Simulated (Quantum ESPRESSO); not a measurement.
# H (I4/mmm): converging a phonon run, part 5 of 8

Wanted: convergence of the phonon frequencies of H (I4/mmm).

Quantum ESPRESSO 7.5; DFT LDA, scalar-relativistic, plane waves, PseudoDojo norm-conserving pseudopotentials.

So far. Step 31 (Linear response at Γ, k mesh 16×16×16): The highest optical mode lies at 4071.8 cm⁻¹, +0.0 from the run before, and the lowest at 215.1 cm⁻¹. Step 32 (The series together: k divisions): The loosest runs are far off; in its optical modes the run next to the reference lies 0.01 cm⁻¹ from it. The relaxed cell has a = 2.812, c = 3.857 Å (conventional setting).

## Step 33: Ground state, ecutrho 296 Ry

The input, scf.in:

```
&CONTROL
  calculation = 'scf'
  prefix      = 'x'
  outdir      = './tmp'
  pseudo_dir  = './pseudo'
  tprnfor     = .true.
  tstress     = .true.
/
&SYSTEM
  ibrav       = 0
  nat         = 2
  ntyp        = 1
  ecutwfc     = 74.0
  occupations = 'fixed'
  nbnd        = 3
/
&ELECTRONS
  conv_thr         = 1.0d-12
  mixing_beta      = 0.7
  electron_maxstep = 100
/
ATOMIC_SPECIES
 H       1.0080  H.upf
CELL_PARAMETERS angstrom
    -1.405886566    1.405886566    1.928668408
     1.405886566   -1.405886566    1.928668408
     1.405886566    1.405886566   -1.928668408
ATOMIC_POSITIONS crystal
 H      0.900180838   0.900180838   0.000000000
 H      0.099819162   0.099819162   0.000000000
K_POINTS automatic
 12 12 12 0 0 0
```

Launch:

```bash
$ OMP_NUM_THREADS=1 mpirun -n 4 pw.x -nk 4 -in scf.in > scf.out
```

Output:

```text
[banners, grids, parts of the stress and lines that vanish by symmetry left out]
[banner, memory and clock lines left out]
Program PWSCF v.7.5

[...]
kinetic-energy cutoff     =      74.0000  Ry
     charge density cutoff     =     296.0000  Ry
     scf convergence threshold =      1.0E-12
[...]
Exchange-correlation= SLA  PW   NOGX NOGC
                           (   1   4   0   0   0   0   0)
[...]
16 Sym. Ops., with inversion, found
[...]
number of k points=   163
[...]
End of self-consistent calculation
[...]
highest occupied, lowest unoccupied level (ev):    -6.1158    1.0683
!    total energy              =      -2.28349383 Ry
[...]
convergence has been achieved in   7 iterations
[...]
atom    1 type  1   force =     0.00000000    0.00000000   -0.00000768
     atom    2 type  1   force =    -0.00000000   -0.00000000    0.00000768
     Total force =     0.000011     Total SCF correction =     0.000000
[...]
total   stress  (Ry/bohr**3)                   (kbar)     P=       -0.30
[...]
XML data file, charge density, pseudopotentials, collected wavefunctions
```

Run time: 3.8 s. Hardware: 4 MPI ranks of Arm Neoverse N1, shared host.

## Step 34: Zone-centre response, ecutrho 296 Ry

The density cutoff sets the real-space grid. Four times the wave cutoff is exact for the density of norm-conserving files; finer grids help exchange and correlation, core corrections and augmentation charges.

It starts from a fresh copy of the ground state of step 33.

The input, ph.in:

```
phonons
&INPUTPH
  prefix = 'x'
  outdir = './tmp'
  fildyn = 's.dyn'
  tr2_ph = 1.0d-18
  epsil  = .true.
/
0.000000000000 0.000000000000 0.000000000000
```

Launch:

```bash
$ OMP_NUM_THREADS=1 mpirun -n 4 ph.x -nk 4 -in ph.in > ph.out
```

Output:

```text
[banners, grids, parts of the stress and lines that vanish by symmetry left out]
[banner, memory and clock lines left out]
Program PHONON v.7.5

[...]
Exchange-correlation= PW
                           (   1   4   0   0   0   0   0)
[...]
kinetic-energy cut-off    =      74.0000  Ry
     charge density cut-off    =     296.0000  Ry
     convergence threshold     =      1.0E-18
[...]
Exchange-correlation= PW
                           (   1   4   0   0   0   0   0)
[...]
q = (   0.0000000   0.0000000   0.0000000 )
     17 Sym.Ops. (with q -> -q+G )
     G cutoff =  205.4392  (   8871 G-vectors)     FFT grid: ( 30, 30, 30)
     number of k points=   163
[...]
Mode symmetry, D_4h(4/mmm) point group:
[...]
Dielectric constant
[...]
End of electric fields calculation
          Dielectric constant in cartesian axis
          (       1.877751004       0.000000000       0.000000000 )
[...]
atom    2  H     Mean Z*:        0.00002
      Ex  (        0.00002       -0.00000       -0.00000 )
      Ey  (       -0.00000        0.00002       -0.00000 )
      Ez  (        0.00000        0.00000        0.00001 )
          Effective charges Sum: Mean:        0.00003
[...]
Effective charges (d Force / dE) in cartesian axis with asr applied:
           atom    1  H     Mean Z*:        0.00000
[...]
atom    2  H     Mean Z*:       -0.00000
[...]
q = (    0.000000000   0.000000000   0.000000000 )
[...]
freq (    1) =      -0.022659 [THz] =      -0.755837 [cm-1]
     freq (    2) =      -0.022659 [THz] =      -0.755837 [cm-1]
     freq (    3) =       0.019240 [THz] =       0.641786 [cm-1]
     freq (    4) =       6.448842 [THz] =     215.110229 [cm-1]
     freq (    5) =       6.448842 [THz] =     215.110229 [cm-1]
     freq (    6) =     122.070774 [THz] =    4071.842743 [cm-1]
[...]
Mode symmetry, D_4h(4/mmm) point group:
     freq (   1-   2) =         -0.8  [cm-1]   --> E_u  X_5' M_5'  I
     freq (   3-   3) =          0.6  [cm-1]   --> A_2u X_4' M_4'  I
     freq (   4-   5) =        215.1  [cm-1]   --> E_g  X_5  M_5   R
     freq (   6-   6) =       4071.8  [cm-1]   --> A_1g X_1  M_1   R
```

Elapsed: 22 s, on 4 MPI ranks.

The highest optical mode lies at 4071.8 cm⁻¹, and the lowest at 215.1 cm⁻¹.

## Step 35: Ground state, ecutrho 444 Ry

scf.in: that of step 33 with these lines changed.

```diff
@@ -13,2 +13,3 @@
   ecutwfc     = 74.0
+  ecutrho     = 444.0
   occupations = 'fixed'
```

Launch:

```bash
$ OMP_NUM_THREADS=1 mpirun -n 4 pw.x -nk 4 -in scf.in > scf.out
```

Output:

```text
[banners, grids, parts of the stress and lines that vanish by symmetry left out]
[banner, memory and clock lines left out]
Program PWSCF v.7.5

[...]
kinetic-energy cutoff     =      74.0000  Ry
     charge density cutoff     =     444.0000  Ry
     scf convergence threshold =      1.0E-12
[...]
Exchange-correlation= SLA  PW   NOGX NOGC
                           (   1   4   0   0   0   0   0)
[...]
16 Sym. Ops., with inversion, found
[...]
number of k points=   163
[...]
End of self-consistent calculation
[...]
highest occupied, lowest unoccupied level (ev):    -6.1158    1.0683
!    total energy              =      -2.28349383 Ry
[...]
convergence has been achieved in   7 iterations
[...]
atom    1 type  1   force =     0.00000000    0.00000000   -0.00000768
     atom    2 type  1   force =    -0.00000000   -0.00000000    0.00000768
     Total force =     0.000011     Total SCF correction =     0.000000
[...]
total   stress  (Ry/bohr**3)                   (kbar)     P=       -0.30
[...]
XML data file, charge density, pseudopotentials, collected wavefunctions
```

Elapsed: 3.9 s, on 4 MPI ranks.

## Step 36: Linear response at Γ, ecutrho 444 Ry

It starts from a fresh copy of the ground state of step 35.

ph.in is that of step 34.

Launch:

```bash
$ OMP_NUM_THREADS=1 mpirun -n 4 ph.x -nk 4 -in ph.in > ph.out
```

Output:

```text
[banners, grids, parts of the stress and lines that vanish by symmetry left out]
[banner, memory and clock lines left out]
Program PHONON v.7.5

[...]
Exchange-correlation= PW
                           (   1   4   0   0   0   0   0)
[...]
kinetic-energy cut-off    =      74.0000  Ry
     charge density cut-off    =     444.0000  Ry
     convergence threshold     =      1.0E-18
[...]
Exchange-correlation= PW
                           (   1   4   0   0   0   0   0)
[...]
q = (   0.0000000   0.0000000   0.0000000 )
     17 Sym.Ops. (with q -> -q+G )
     G cutoff =  308.1588  (  16273 G-vectors)     FFT grid: ( 36, 36, 36)
     G cutoff =  205.4392  (   8871 G-vectors)  smooth grid: ( 30, 30, 30)
     number of k points=   163
[...]
Mode symmetry, D_4h(4/mmm) point group:
[...]
Dielectric constant
[...]
End of electric fields calculation
          Dielectric constant in cartesian axis
[...]
atom    2  H     Mean Z*:        0.00002
      Ex  (        0.00002        0.00000       -0.00000 )
      Ey  (        0.00000        0.00002        0.00000 )
      Ez  (       -0.00000       -0.00000        0.00001 )
          Effective charges Sum: Mean:        0.00003
[...]
Effective charges (d Force / dE) in cartesian axis with asr applied:
           atom    1  H     Mean Z*:        0.00000
[...]
atom    2  H     Mean Z*:        0.00000
[...]
q = (    0.000000000   0.000000000   0.000000000 )
[...]
freq (    1) =      -0.022664 [THz] =      -0.755976 [cm-1]
     freq (    2) =      -0.022664 [THz] =      -0.755976 [cm-1]
     freq (    3) =       0.018700 [THz] =       0.623753 [cm-1]
     freq (    4) =       6.448842 [THz] =     215.110215 [cm-1]
     freq (    5) =       6.448842 [THz] =     215.110215 [cm-1]
     freq (    6) =     122.070775 [THz] =    4071.842751 [cm-1]
[...]
Mode symmetry, D_4h(4/mmm) point group:
     freq (   1-   2) =         -0.8  [cm-1]   --> E_u  X_5' M_5'  I
     freq (   3-   3) =          0.6  [cm-1]   --> A_2u X_4' M_4'  I
     freq (   4-   5) =        215.1  [cm-1]   --> E_g  X_5  M_5   R
     freq (   6-   6) =       4071.8  [cm-1]   --> A_1g X_1  M_1   R
```

Elapsed: 24 s, on 4 MPI ranks.

The highest optical mode lies at 4071.8 cm⁻¹, +0.0 from the run before, and the lowest at 215.1 cm⁻¹.

## Step 37: Ground state, ecutrho 592 Ry

scf.in: that of step 35 with these lines changed.

```diff
@@ -13,3 +13,3 @@
   ecutwfc     = 74.0
-  ecutrho     = 444.0
+  ecutrho     = 592.0
   occupations = 'fixed'
```

Launch:

```bash
$ OMP_NUM_THREADS=1 mpirun -n 4 pw.x -nk 4 -in scf.in > scf.out
```

Output:

```text
[banners, grids, parts of the stress and lines that vanish by symmetry left out]
[banner, memory and clock lines left out]
Program PWSCF v.7.5

[...]
kinetic-energy cutoff     =      74.0000  Ry
     charge density cutoff     =     592.0000  Ry
     scf convergence threshold =      1.0E-12
[...]
Exchange-correlation= SLA  PW   NOGX NOGC
                           (   1   4   0   0   0   0   0)
[...]
16 Sym. Ops., with inversion, found
[...]
number of k points=   163
[...]
End of self-consistent calculation
[...]
highest occupied, lowest unoccupied level (ev):    -6.1158    1.0683
!    total energy              =      -2.28349383 Ry
[...]
convergence has been achieved in   7 iterations
[...]
atom    1 type  1   force =     0.00000000    0.00000000   -0.00000768
     atom    2 type  1   force =    -0.00000000   -0.00000000    0.00000768
     Total force =     0.000011     Total SCF correction =     0.000000
[...]
total   stress  (Ry/bohr**3)                   (kbar)     P=       -0.30
[...]
XML data file, charge density, pseudopotentials, collected wavefunctions
```

Run time: 4.1 s. Hardware: 4 MPI ranks.

## Step 38: Zone-centre response, ecutrho 592 Ry

It starts from a fresh copy of the ground state of step 37.

ph.in is that of step 36.

Launch:

```bash
$ OMP_NUM_THREADS=1 mpirun -n 4 ph.x -nk 4 -in ph.in > ph.out
```

Output:

```text
[banners, grids, parts of the stress and lines that vanish by symmetry left out]
[banner, memory and clock lines left out]
Program PHONON v.7.5

[...]
Exchange-correlation= PW
                           (   1   4   0   0   0   0   0)
[...]
kinetic-energy cut-off    =      74.0000  Ry
     charge density cut-off    =     592.0000  Ry
     convergence threshold     =      1.0E-18
[...]
Exchange-correlation= PW
                           (   1   4   0   0   0   0   0)
[...]
q = (   0.0000000   0.0000000   0.0000000 )
     17 Sym.Ops. (with q -> -q+G )
     G cutoff =  410.8784  (  25061 G-vectors)     FFT grid: ( 45, 45, 45)
     G cutoff =  205.4392  (   8871 G-vectors)  smooth grid: ( 30, 30, 30)
     number of k points=   163
[...]
Mode symmetry, D_4h(4/mmm) point group:
[...]
Dielectric constant
[...]
End of electric fields calculation
          Dielectric constant in cartesian axis
[...]
atom    2  H     Mean Z*:        0.00002
      Ex  (        0.00002       -0.00000       -0.00000 )
      Ey  (       -0.00000        0.00002       -0.00000 )
      Ez  (       -0.00000       -0.00000        0.00001 )
          Effective charges Sum: Mean:        0.00003
[...]
Effective charges (d Force / dE) in cartesian axis with asr applied:
           atom    1  H     Mean Z*:        0.00000
[...]
atom    2  H     Mean Z*:       -0.00000
[...]
q = (    0.000000000   0.000000000   0.000000000 )
[...]
freq (    1) =      -0.022604 [THz] =      -0.753993 [cm-1]
     freq (    2) =      -0.022604 [THz] =      -0.753993 [cm-1]
     freq (    3) =       0.018117 [THz] =       0.604324 [cm-1]
     freq (    4) =       6.448842 [THz] =     215.110219 [cm-1]
     freq (    5) =       6.448842 [THz] =     215.110219 [cm-1]
     freq (    6) =     122.070775 [THz] =    4071.842768 [cm-1]
[...]
Mode symmetry, D_4h(4/mmm) point group:
     freq (   1-   2) =         -0.8  [cm-1]   --> E_u  X_5' M_5'  I
     freq (   3-   3) =          0.6  [cm-1]   --> A_2u X_4' M_4'  I
     freq (   4-   5) =        215.1  [cm-1]   --> E_g  X_5  M_5   R
     freq (   6-   6) =       4071.8  [cm-1]   --> A_1g X_1  M_1   R
```

The job ended after 26 s (4 MPI ranks; 1.7 min of CPU time).

The highest optical mode lies at 4071.8 cm⁻¹, +0.0 from the run before, and the lowest at 215.1 cm⁻¹.

## Step 39: Self-consistent run for the response, ecutrho 740 Ry

scf.in: that of step 37 with these lines changed.

```diff
@@ -13,3 +13,3 @@
   ecutwfc     = 74.0
-  ecutrho     = 592.0
+  ecutrho     = 740.0
   occupations = 'fixed'
```

Launch:

```bash
$ OMP_NUM_THREADS=1 mpirun -n 4 pw.x -nk 4 -in scf.in > scf.out
```

Output:

```text
[banners, grids, parts of the stress and lines that vanish by symmetry left out]
[banner, memory and clock lines left out]
Program PWSCF v.7.5

[...]
kinetic-energy cutoff     =      74.0000  Ry
     charge density cutoff     =     740.0000  Ry
     scf convergence threshold =      1.0E-12
[...]
Exchange-correlation= SLA  PW   NOGX NOGC
                           (   1   4   0   0   0   0   0)
[...]
16 Sym. Ops., with inversion, found
[...]
number of k points=   163
[...]
End of self-consistent calculation
[...]
highest occupied, lowest unoccupied level (ev):    -6.1158    1.0683
!    total energy              =      -2.28349383 Ry
[...]
convergence has been achieved in   7 iterations
[...]
atom    1 type  1   force =    -0.00000000   -0.00000000   -0.00000768
     atom    2 type  1   force =     0.00000000    0.00000000    0.00000768
     Total force =     0.000011     Total SCF correction =     0.000000
[...]
total   stress  (Ry/bohr**3)                   (kbar)     P=       -0.30
[...]
XML data file, charge density, pseudopotentials, collected wavefunctions
```

Run time: 4.2 s. Hardware: 4 MPI ranks; 16 s of CPU time.

## Step 40: Zone-centre response, ecutrho 740 Ry

It starts from a fresh copy of the ground state of step 39.

ph.in is that of step 38.

Launch:

```bash
$ OMP_NUM_THREADS=1 mpirun -n 4 ph.x -nk 4 -in ph.in > ph.out
```

Output:

```text
[banners, grids, parts of the stress and lines that vanish by symmetry left out]
[banner, memory and clock lines left out]
Program PHONON v.7.5

[...]
Exchange-correlation= PW
                           (   1   4   0   0   0   0   0)
[...]
kinetic-energy cut-off    =      74.0000  Ry
     charge density cut-off    =     740.0000  Ry
     convergence threshold     =      1.0E-18
[...]
Exchange-correlation= PW
                           (   1   4   0   0   0   0   0)
[...]
q = (   0.0000000   0.0000000   0.0000000 )
     17 Sym.Ops. (with q -> -q+G )
     G cutoff =  513.5980  (  35035 G-vectors)     FFT grid: ( 45, 45, 45)
     G cutoff =  205.4392  (   8871 G-vectors)  smooth grid: ( 30, 30, 30)
     number of k points=   163
[...]
Mode symmetry, D_4h(4/mmm) point group:
[...]
Dielectric constant
[...]
End of electric fields calculation
          Dielectric constant in cartesian axis
[...]
atom    2  H     Mean Z*:        0.00002
      Ex  (        0.00002        0.00000        0.00000 )
      Ey  (        0.00000        0.00002        0.00000 )
      Ez  (        0.00000        0.00000        0.00001 )
          Effective charges Sum: Mean:        0.00003
[...]
Effective charges (d Force / dE) in cartesian axis with asr applied:
           atom    1  H     Mean Z*:        0.00000
[...]
atom    2  H     Mean Z*:       -0.00000
[...]
q = (    0.000000000   0.000000000   0.000000000 )
[...]
freq (    1) =      -0.022604 [THz] =      -0.753992 [cm-1]
     freq (    2) =      -0.022604 [THz] =      -0.753992 [cm-1]
     freq (    3) =       0.018117 [THz] =       0.604325 [cm-1]
     freq (    4) =       6.448842 [THz] =     215.110219 [cm-1]
     freq (    5) =       6.448842 [THz] =     215.110219 [cm-1]
     freq (    6) =     122.070775 [THz] =    4071.842768 [cm-1]
[...]
Mode symmetry, D_4h(4/mmm) point group:
     freq (   1-   2) =         -0.8  [cm-1]   --> E_u  X_5' M_5'  I
     freq (   3-   3) =          0.6  [cm-1]   --> A_2u X_4' M_4'  I
     freq (   4-   5) =        215.1  [cm-1]   --> E_g  X_5  M_5   R
     freq (   6-   6) =       4071.8  [cm-1]   --> A_1g X_1  M_1   R
```

Wall time 26 s (4 MPI ranks).

The highest optical mode lies at 4071.8 cm⁻¹, +0.0 from the run before, and the lowest at 215.1 cm⁻¹.

## Step 41: Self-consistent run for the response, ecutrho 888 Ry

scf.in: that of step 39 with these lines changed.

```diff
@@ -13,3 +13,3 @@
   ecutwfc     = 74.0
-  ecutrho     = 740.0
+  ecutrho     = 888.0
   occupations = 'fixed'
```

Launch:

```bash
$ OMP_NUM_THREADS=1 mpirun -n 4 pw.x -nk 4 -in scf.in > scf.out
```

Output:

```text
[banners, grids, parts of the stress and lines that vanish by symmetry left out]
[banner, memory and clock lines left out]
Program PWSCF v.7.5

[...]
kinetic-energy cutoff     =      74.0000  Ry
     charge density cutoff     =     888.0000  Ry
     scf convergence threshold =      1.0E-12
[...]
Exchange-correlation= SLA  PW   NOGX NOGC
                           (   1   4   0   0   0   0   0)
[...]
16 Sym. Ops., with inversion, found
[...]
number of k points=   163
[...]
End of self-consistent calculation
[...]
highest occupied, lowest unoccupied level (ev):    -6.1158    1.0683
!    total energy              =      -2.28349383 Ry
[...]
convergence has been achieved in   7 iterations
[...]
atom    1 type  1   force =    -0.00000000   -0.00000000   -0.00000768
     atom    2 type  1   force =     0.00000000    0.00000000    0.00000768
     Total force =     0.000011     Total SCF correction =     0.000000
[...]
total   stress  (Ry/bohr**3)                   (kbar)     P=       -0.30
[...]
XML data file, charge density, pseudopotentials, collected wavefunctions
```

Elapsed: 4.2 s, on 4 MPI ranks; 16 s of CPU time.

## Step 42: Linear response at Γ, ecutrho 888 Ry

It starts from a fresh copy of the ground state of step 41.

ph.in is that of step 40.

Launch:

```bash
$ OMP_NUM_THREADS=1 mpirun -n 4 ph.x -nk 4 -in ph.in > ph.out
```

Output:

```text
[banners, grids, parts of the stress and lines that vanish by symmetry left out]
[banner, memory and clock lines left out]
Program PHONON v.7.5

[...]
Exchange-correlation= PW
                           (   1   4   0   0   0   0   0)
[...]
kinetic-energy cut-off    =      74.0000  Ry
     charge density cut-off    =     888.0000  Ry
     convergence threshold     =      1.0E-18
[...]
Exchange-correlation= PW
                           (   1   4   0   0   0   0   0)
[...]
q = (   0.0000000   0.0000000   0.0000000 )
     17 Sym.Ops. (with q -> -q+G )
     G cutoff =  616.3177  (  46039 G-vectors)     FFT grid: ( 50, 50, 50)
     G cutoff =  205.4392  (   8871 G-vectors)  smooth grid: ( 30, 30, 30)
     number of k points=   163
[...]
Mode symmetry, D_4h(4/mmm) point group:
[...]
Dielectric constant
[...]
End of electric fields calculation
          Dielectric constant in cartesian axis
[...]
atom    2  H     Mean Z*:        0.00002
      Ex  (        0.00002        0.00000        0.00000 )
      Ey  (       -0.00000        0.00002        0.00000 )
      Ez  (        0.00000        0.00000        0.00001 )
          Effective charges Sum: Mean:        0.00003
[...]
Effective charges (d Force / dE) in cartesian axis with asr applied:
           atom    1  H     Mean Z*:        0.00000
[...]
atom    2  H     Mean Z*:       -0.00000
[...]
q = (    0.000000000   0.000000000   0.000000000 )
[...]
freq (    1) =      -0.022603 [THz] =      -0.753961 [cm-1]
     freq (    2) =      -0.022603 [THz] =      -0.753961 [cm-1]
     freq (    3) =       0.018059 [THz] =       0.602388 [cm-1]
     freq (    4) =       6.448842 [THz] =     215.110221 [cm-1]
     freq (    5) =       6.448842 [THz] =     215.110221 [cm-1]
     freq (    6) =     122.070776 [THz] =    4071.842781 [cm-1]
[...]
Mode symmetry, D_4h(4/mmm) point group:
     freq (   1-   2) =         -0.8  [cm-1]   --> E_u  X_5' M_5'  I
     freq (   3-   3) =          0.6  [cm-1]   --> A_2u X_4' M_4'  I
     freq (   4-   5) =        215.1  [cm-1]   --> E_g  X_5  M_5   R
     freq (   6-   6) =       4071.8  [cm-1]   --> A_1g X_1  M_1   R
```

The job ended after 28 s (4 MPI ranks; 1.8 min of CPU time).

The highest optical mode lies at 4071.8 cm⁻¹, +0.0 from the run before, and the lowest at 215.1 cm⁻¹.

## Step 43: The series together: ecutrho/ecutwfc

No sum rule. Series, by row:

```csv
ecutrho/ecutwfc,mode 1 (cm⁻¹),mode 2 (cm⁻¹),mode 3 (cm⁻¹),mode 4 (cm⁻¹),mode 5 (cm⁻¹),mode 6 (cm⁻¹),mean ε∞,pressure (GPa),CPU time (s)
4,-0.76,-0.76,0.64,215.1,215.1,4072,2.015,-0.03,104.2
6,-0.76,-0.76,0.62,215.1,215.1,4072,2.015,-0.03,109.2
8,-0.75,-0.75,0.6,215.1,215.1,4072,2.015,-0.03,119.3
10,-0.75,-0.75,0.6,215.1,215.1,4072,2.015,-0.03,118.8
12,-0.75,-0.75,0.6,215.1,215.1,4072,2.015,-0.03,126.7
```

Shifts of the modes along the series. Frequency less that of the tightest run against ecutrho/ecutwfc:

```csv
ecutrho/ecutwfc,optical mode 1 (cm⁻¹),optical mode 3 (cm⁻¹)
4.00,0,0
6.00,0,0
8.00,0,0
10.00,0,0
12.00,0,0
```

The optical modes lie up to 0.0 cm⁻¹ from the reference run of the series, and 0.00 cm⁻¹ in the run next to it. These are the frequencies of ph.x before the sum rule.

(Part 5 of 8 ends here.)

[Host names and launcher messages were left out of these logs when they were recorded.]

[Logs are printed without paths, hosts, clocks, repeated set-up lines and the standing remarks that a program may print on its own settings, such as how far it seeks lower states.]

[Hosts, paths, dates, database ids (printed as entryN), source tags and the programs' standing remarks are cut or masked in the printed files.]
